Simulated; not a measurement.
# HBr molecule as a reference phase

Wanted: HBr molecule at rest, in the settings of the defect cells.

Program: an electronic-structure code. Level of theory: plane-wave PAW DFT, r2SCAN; relaxation of a reference phase for chemical potentials; PAW set soft_1. Results are calculated unless marked as measured.

## Step 1: The starting structure

The cell holds 2 atoms: 1 H and 1 Br. Its edges and angles: a = 11.000 Å, b = 11.500 Å, c = 12.000 Å, α = 90.0°, β = 90.0°, γ = 90.0°. Vacuum lies along a, b and c.

## Step 2: Reference phase

The atoms that the input leaves free are moved downhill until their forces fall under the threshold; the cell stays fixed.

File r2scan/input.yaml:

```yaml
crystal:
  lattice:
    - [11.0, 0.0, 0.0]
    - [0.0, 11.5, 0.0]
    - [0.0, 0.0, 12.0]
  atoms:
    - { symbol: H, position: [0.5, 0.5, 0.441083] }
    - { symbol: Br, position: [0.5, 0.5, 0.558917] }
basis:
  ecutwfc: 500
  xc_grid: 2
hamiltonian:
  xc: r2scan
  pseudopotentials: { kind: paw, paw: { folder: soft_1 } }
kpoints:
  mp_grid: { grid: [1, 1, 1] }
scf:
  occupations: { method: fixed }
  max_iter: 150
output:
  forces: true
relax:
  f_tol: 0.01
  max_steps: 60
checkpoint:
  write: "../r2scan.run"
  compress: false
  write_wavefunctions: false
  write_every: 100000
```

The run is started by

```bash
$ dft run input.yaml --threads 4 --pin off --max-ram 6594MiB --backend cpu --events-out ev --progress --plain --runs-dir out
```

Numbers of over 12 decimals in the logs are rounded to 6 here.

Output:

```text
[... repeated set-up lines and file paths are left out, and long positions are rounded to six places ...]
Engine: dft, x86_64-unknown-linux-gnu
Pseudopotentials: kind: paw
Pseudopotential: H, paw, valence charge 1, recommended cutoff 500 eV (meta_gga), soft_1/H.paw
Pseudopotential: Br, paw, valence charge 7, recommended cutoff 500 eV (meta_gga), soft_1/Br.paw
Functional definition: r2SCAN
  parameter k0 = 0.174
  parameter k1 = 0.065
  parameter a1 = 4.9479
  exchange = r2scan_x(k0 = k0, k1 = k1, a1 = a1)
  correlation = r2scan_c
Crystal: 2 atoms, lattice volume = 1518.000 Å³
Basis set: ecut = 500 eV, 38547 PW (Γ), exchange–correlation on 162×180×180 points (8 copies of the dense FFT grid, shifted against one another)
Bands: 8, of which v1, the nominal top of the filled ones, is band 4 counted from 1 (3 counted from 0)
Symmetry: 4 space group operations
Space group: Pmm2 (ITA 25), of the structure as read, at distance tolerance 1.1e-4 Å
k-points: 1
Non-local potential: H, projectors of the file, l = 0: 2, l = 1: 1
Non-local potential: Br, projectors of the file, l = 0: 2, l = 1: 2, l = 2: 2
PAW form: soft (Blöchl's): semilocal exchange-correlation on the pseudo side does not see the compensation charge
PAW frozen core: Br, regenerated for the run's functional (the file was generated under x = pbe(κ = 0.804, μ = 0.219515), c = pbe(β = 0.066725))
PAW one-centre angular grid: H, 302 points (default); XC on 160 Gauss nodes
PAW one-centre angular grid: Br, 302 points (default); XC on 160 Gauss nodes
Initial density: superposition of atomic densities (neutral atoms: chi_scale 0, normalization atom)
Initial wavefunctions: pseudopotential atomic-orbital guess
Functional: x = r2scan, c = r2scan; τ floored in thin density (d = 2e-4 eV/Å³)
SCF iter   1: F=—  HF=-2809.253015 eV  |F-HF|=—  |Δ(HF+E_count)|=         —  Δρ=6.00e-3  dr2=4.80e-1  dr2_τ=1.79e-2  ethr=3.10e-3  ⟨swp⟩=7.0  Hψ=56  notcnv=0  defer=2
preconditioner: auto → Resta (q_TF=auto, 1.138 Å⁻¹)  ε∞=1.1  [insulator: Δε(μ)=7.125 eV  Ē_g=9.943 eV  n_scr=30 (ndim 8)  ℏωp=2.3 eV  f_vac=0.903  ε∞_Penn≈1.1  vacuum switching on, ρ_ref=7.2e-3 e/Å³]
SCF iter   2: F=—  HF=-2809.161497 eV  |F-HF|=—  |Δ(HF+E_count)|=   9.15e-2  Δρ=2.89e-3  dr2=7.85e-2  dr2_τ=2.55e-3  ethr=3.10e-3  ⟨swp⟩=3.0  Hψ=22  notcnv=0  defer=2
SCF iter   3: F=—  HF=-2809.165532 eV  |F-HF|=—  |Δ(HF+E_count)|=   4.04e-3  Δρ=4.60e-4  dr2=3.65e-3  dr2_τ=3.86e-4  ethr=9.81e-4  ⟨swp⟩=2.0  Hψ=10  notcnv=0  defer=2
SCF iter   4: F=—  HF=-2809.166583 eV  |F-HF|=—  |Δ(HF+E_count)|=   1.05e-3  Δρ=9.21e-5  dr2=1.49e-4  dr2_τ=7.71e-6  ethr=4.56e-5  ⟨swp⟩=4.0  Hψ=16  notcnv=0  defer=2
SCF iter   5: F=—  HF=-2809.166701 eV  |F-HF|=—  |Δ(HF+E_count)|=   1.18e-4  Δρ=3.50e-5  dr2=1.47e-5  dr2_τ=4.03e-7  ethr=1.86e-6  ⟨swp⟩=3.0  Hψ=15  notcnv=0  defer=2
SCF iter   6: F=-2809.166722 eV  HF=-2809.166722 eV  |F-HF|=2.46e-7  |Δ(HF+E_count)|=   2.06e-5  Δρ=3.27e-6  dr2=2.21e-7  dr2_τ=2.07e-8  ethr=3.12e-8  ⟨swp⟩=6.0  Hψ=31  notcnv=0
SCF 1 converged in 6 iterations: F = -2809.166722 eV  dr2 = 2.21e-7
  greatest PAW one-centre occupation: 0.915 electrons in one spin orbital (limit 2), on the Br atom at site 1 (counted from 0), in its partial waves of l = 0
relax step   1: F+E_penalty+E_count = -2809.16672203 eV  Δ(F+E_penalty+E_count) = +0.000e0 eV  max|allowed force component| = 1.160e-1 eV/Å  Δτ_max = 0.0000 Å  (6 SCF iters, dr2 threshold 2.50e-6 eV, accepted)
[... the SCF cycles and remarks between the steps are left out from here to the last step ...]
relax step   2: F+E_penalty+E_count = -2809.16697105 eV  Δ(F+E_penalty+E_count) = -2.490e-4 eV  max|allowed force component| = 2.454e-2 eV/Å  Δτ_max = 0.0018 Å  (3 SCF iters, dr2 threshold 8.41e-7 eV, accepted)
SCF iter   1: F=—  HF=-2809.166976 eV  |F-HF|=—  |Δ(HF+E_count)|=         —  Δρ=1.62e-5  dr2=2.24e-6  dr2_τ=1.92e-6  ethr=1.75e-7  ⟨swp⟩=3.0  Hψ=30  notcnv=0  defer=1
automatic band count: iteration 1 solves 7 bands in place of 8: the levels show a gap, and the empty bands left out lie too high to hold charge; the band table lists the bands solved (type scf.n_extra_bands for more)
SCF iter   2: F=—  HF=-2809.166981 eV  |F-HF|=—  |Δ(HF+E_count)|=   4.82e-6  Δρ=6.90e-6  dr2=2.95e-7  dr2_τ=3.02e-8  ethr=2.80e-8  ⟨swp⟩=2.0  Hψ=21  notcnv=0  defer=1
SCF iter   3: F=-2809.166983 eV  HF=-2809.166983 eV  |F-HF|=7.74e-8  |Δ(HF+E_count)|=   2.10e-6  Δρ=2.13e-6  dr2=2.90e-8  dr2_τ=3.27e-9  ethr=1.25e-9  ⟨swp⟩=5.0  Hψ=28  notcnv=0
SCF 3 converged in 3 iterations: F = -2809.166983 eV  dr2 = 2.90e-8
relax step   3: F+E_penalty+E_count = -2809.16698301 eV  Δ(F+E_penalty+E_count) = -1.196e-5 eV  max|allowed force component| = 2.184e-4 eV/Å  Δτ_max = 0.0005 Å  (3 SCF iters, accepted)
iter 1 solved again at ethr=3.60e-10 eV; its pass at ethr=3.10e-3 eV (dr2=2.88e-8 eV) is discarded
SCF iter   1: F=—  HF=-2809.166983 eV  |F-HF|=—  |Δ(HF+E_count)|=         —  Δρ=2.13e-6  dr2=2.90e-8  dr2_τ=3.27e-9  ethr=3.60e-10  ⟨swp⟩=1.0  Hψ=40  notcnv=0  defer=2
SCF iter   2: F=-2809.166983 eV  HF=-2809.166983 eV  |F-HF|=2.50e-8  |Δ(HF+E_count)|=   5.79e-8  Δρ=1.02e-6  dr2=6.46e-9  dr2_τ=5.90e-10  ethr=3.60e-10  ⟨swp⟩=4.0  Hψ=23  notcnv=0
SCF 4 converged in 2 iterations: F = -2809.166983 eV  dr2 = 6.46e-9
SCF converged after 2 iterations
Free energy (F): -2809.166983 eV
Harris-Foulkes:  -2809.166983 eV  (|F-HF|=2.50e-8)
Internal energy: -2809.166983 eV  (E = F + TS)
E sigma→0 (E₀):  -2809.166983 eV
Fermi energy:    -7.560755 eV
--- Per-component energies (eV) ---
  E_band       = -95.211712
  E_kinetic    = 143.521093
  E_local      = -705.994044  (includes V_loc(G=0)·N_el)
  E_nonlocal   = 52.149326
  E_hartree    = 272.203427
  E_xc         = -191.514457
  E_vxc        = -131.601095  (∫ρ·V_xc dr)
  E_paw        = -2337.124827  (= ΣΔE_a)
  E_vpaw       = -5.297357  (= ΣTr[D̂ρ^β])
  E_aug_tail   = -0.000069  (compensation charges beyond the density's cutoff)
  E_vtau       = 7.603697  (kinetic-family band-sum trace: ∫τ·v_τ [+ j·A + Jᵃ·Aᵃ] dr)
  E_ewald      = -42.249238
  E_core_change = -0.158193  (= ΣΔE_core)
  E_smearing   = -0.000000  (= −TS)
  E_closure    = -0.000000  (closes the sum)
  Σ components = -2809.166983   (vs F -2809.166983, Δ=0.00e0)
--- Forces (eV/Å), atoms counted from 1 ---
  atom   1  H      0.00000000     0.00000000    -0.00009534
  atom   2  Br     0.00000000     0.00000000     0.00037033
  max |Σ_I F_I| component: 2.75e-4 eV/Å
--- Relaxed structure (3 steps of the walk, 3 accepted, 0 SCFs on fresh bases) ---
  F+E_penalty+E_count = -2809.16698301 eV   max|allowed force component| = 2.184e-4 eV/Å
  atoms:
    - { symbol: H, position: [0.5, 0.5, 0.440895] }
    - { symbol: Br, position: [0.5, 0.5, 0.559105] }
```

The job ended after 27 s (4 threads of AMD EPYC 7R13 (Zen 3), shared host; peak memory 1.2 GiB).

No atom moved by 0.005 Å in the relaxation.

This step gave:

```yaml
energy_per_atom_on_the_program_s_zero: -1404.5835 eV
```

## Step 3: Results

```
formation energy from H (H2 molecule) and Br (solid Br2 (Cmce)) : -0.176 eV/atom
bond length                                                     : 1.419 Å
```

**Reading.** The energy per atom is on the program's own zero and has a meaning only in differences between runs alike.

[Logs are printed without paths, hosts, clocks, repeated set-up lines and the standing remarks that a program may print on its own settings, such as how far it seeks lower states.]

[Elemental Th, Pa, Ac and Ra were run at their measured lattice, without relaxation.]

[Hosts, paths, dates, database ids (printed as entryN), source tags and the programs' standing remarks are cut or masked in the printed files.]
